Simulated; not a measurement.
**FeS2 (Marcasite): G0W0 under other settings**

Aim: change settings of a G0W0 run on FeS2 (Marcasite) and see what moves.

Program: an electronic-structure code. Level of theory: G0W0 on PBE, plane waves, PAW. Results are calculated unless marked as measured.

This is a report of a sequence of runs, with most program output left out.

In doubt: one-shot GW on d or f shells is unsure, so the values of those runs are not to be relied on.

**1. The structure**

The structure is orthorhombic, space group Pnnm (No. 58). The conventional cell has a = 4.445 Å, b = 5.425 Å, c = 3.386 Å, α = 90.00°, β = 90.00°, γ = 90.00°. Nearest to Fe lie 6 S at 2.24 to 2.25 Å. Nearest to S lie 1 S at 2.21 Å and 3 Fe at 2.24 to 2.25 Å. Farther neighbours and most contacts between anions are not listed.

The cell and positions come from the Crystallography Open Database and are kept as given unless a step says otherwise. The default PAW set here is soft_2. Its files were made with PBE.

**2. The base run: 4×2×4 mesh, 243 empty bands, screening to 120 eV**

G0W0 replaces the xc potential by the self-energy, built once from these orbitals. Only a window of levels is corrected, while the sums run over the empty bands that the input names.

input.yaml

```yaml
crystal:
  lattice:
    - [4.4446, 0.0, 0.0]
    - [0.0, 5.4246, 0.0]
    - [0.0, 0.0, 3.3864]
  atoms:
    - { symbol: Fe, position: [0.0, 0.0, 0.0] }
    - { symbol: Fe, position: [0.5, 0.5, 0.5] }
    - { symbol: S, position: [0.2004, 0.3787, 0.0] }
    - { symbol: S, position: [0.7996, 0.6213, 0.0] }
    - { symbol: S, position: [0.7004, 0.1213, 0.5] }
    - { symbol: S, position: [0.2996, 0.8787, 0.5] }
kpoints:
  mp_grid: { grid: [4, 2, 4] }
hamiltonian:
  xc: pbe
scf:
  occupations: { method: fixed }
gw:
  n_empty_bands: 243
  ecut_chi: 120
  qp_bands: [v2, c2]
  qp_kpoints: band_edges
  screening: { model: contour_deformation }
```

On the command line:

```sh
$ dft run input.yaml --threads 3 --pin off --max-ram 92160MiB --backend cuda --events-out ev --progress --plain --runs-dir out --devices 1 --max-vram 13GiB
```

Run time: 18 s. Hardware: 1 × NVIDIA H100 80GB HBM3 (shared by 6 runs) with 3 threads of AMD EPYC 7R13 (Zen 3), shared host; peak memory 1.4 GiB.

Numbers from this step:

```
bands summed                                 : 271
RPA ε∞ on this mesh (eigenvalues)            : 18.57, 20.09, 20.76
plane waves in the screening matrix          : 225
q-points in the mesh                         : 32
G0W0 gap on the mesh                         : 0.8508 eV
k of the valence top                         : 0.25, 0, 0.25
k of the conduction bottom                   : 0, 0, 0
starting gap on the mesh                     : 0.8832 eV
Z at the valence top                         : 0.6616
Z at the conduction bottom                   : 0.7528
least direct G0W0 gap on the computed points : 1.230 eV
```

The gap on the mesh goes from 0.88 eV to 0.85 eV, a correction of −0.03 eV, though a band edge has moved to another state.

**3. Variant: fewer bands**

input.yaml: that of step 2 with these lines changed.

```diff
@@ -19,4 +19,4 @@
 gw:
-  n_empty_bands: 243
-  ecut_chi: 120
+  n_empty_bands: 92
+  ecut_chi: 100
   qp_bands: [v2, c2]
```

Run time: 12 s. Hardware: 1 × NVIDIA H100 80GB HBM3 (shared by 6 runs) with 3 threads; peak memory 1.2 GiB.

Against the base:

```csv
setting,base,variant
empty bands,243,92
screening cutoff (eV),120,100
```

```csv
quantity,variant,base
starting gap on the mesh,0.883,0.883
G0W0 gap on the mesh,0.920,0.851
least direct G0W0 gap on the computed points,1.282,1.230
Z at the valence top,0.663,0.662
Z at the conduction bottom,0.755,0.753
```

**4. Variant: wider window of levels**

input.yaml: that of step 3 with these lines changed.

```diff
@@ -19,6 +19,6 @@
 gw:
-  n_empty_bands: 92
+  n_empty_bands: 185
   ecut_chi: 100
-  qp_bands: [v2, c2]
-  qp_kpoints: band_edges
+  qp_bands: [v8, c6]
+  qp_kpoints: [[0, 0, 0]]
   screening: { model: contour_deformation }
```

The job ended after 13 s (1 × NVIDIA H100 80GB HBM3 (shared by 6 runs) with 3 threads; peak memory 1.2 GiB; 19 s of CPU time).

Absolute levels on the run's own zero. QP, by row:

```csv
k index,band,KS (eV),Sigma_x (eV),Sigma_c (eV),Vxc (eV),Z,QP linearised (eV),QP (eV),source,doubts
0,21,9.091,-18.27,2.741,-15.32,0.7387,8.887,8.887,root,
0,22,10.89,-18.96,2.43,-16.35,0.7389,10.72,10.72,root,
0,23,11.11,-29.8,5.777,-24.55,0.615,11.62,11.64,root,
0,24,11.41,-31.6,4.462,-27.88,0.6378,12.13,12.15,root,
0,25,11.53,-31.95,5.307,-27.31,0.6314,12.18,12.19,root,
0,26,11.75,-33.9,5.303,-29.35,0.6396,12.49,12.51,root,
0,27,11.8,-33.82,5.244,-29.34,0.6421,12.55,12.57,root,
0,28,11.98,-30.73,3.112,-28.38,0.6639,12.73,12.74,root,
0,29,13.73,-11.55,-3.719,-15.52,0.7539,13.99,13.98,root,
0,30,13.92,-25.58,-3.674,-30.24,0.6722,14.93,14.9,root,
0,31,15.29,-12.16,-4.461,-16.98,0.7223,15.65,15.64,root,
0,32,15.58,-20.26,-5.318,-26.28,0.6427,16.27,16.29,root,
0,33,15.85,-19.12,-5.903,-25.7,0.6625,16.51,16.52,root,
0,34,16.17,-21.82,-4.871,-27.42,0.6601,16.88,16.89,root,
```

Against the base:

```csv
setting,base,variant
empty bands,243,185
screening cutoff (eV),120,100
levels asked,v2 to c2,v8 to c6
points asked,band edges,"[[0, 0, 0]]"
```

**5. Results**

- base: 0.85 eV, 18 s
- fewer bands: 0.92 eV, 12 s
- wider window of levels: direct gap at the listed points 1.24 eV, 13 s

Fewer bands: the gap moves by +0.07 eV; such settings are too crude to quote. The variant differs from the base in empty bands and screening cutoff together, so the change can't be laid to one of them. Wider window of levels: only the listed points were computed; the least direct gap there is 1.24 eV, with empty bands, screening cutoff, levels asked and points asked changed against the base. All runs here use a coarse mesh and modest cutoffs; they test settings and are not final values. The 4×2×4 mesh is coarse for this cell (its supercell is 11 Å along the shortest edge). The RPA ε∞ on it, from the PBE start, is 18.57, 20.09 and 20.76; such meshes misread the long-range screening, most where the gap is narrow. The runs have no spin polarisation. For a closed low-spin shell that is the natural state; where a d or f shell is open it is a constraint, and the gap is then not the crystal's own. With d states at the gap, one-shot GW leans hard on its start.

[Paths, hosts, dates, memory and timing lines, banners, echoed tables and standing remarks are left out of the program output.]

[Logs are printed without paths, hosts, clocks, repeated set-up lines and the standing remarks that a program may print on its own settings, such as how far it seeks lower states.]

[Runs of the session that timed out or met a known fault of the program may be left out.]

[Cells called generated may have been cut or substituted from an entry of the Crystallography Open Database or the Materials Project.]

[Hosts, paths, dates, database ids (printed as entryN), source tags and the programs' standing remarks are cut or masked in the printed files.]
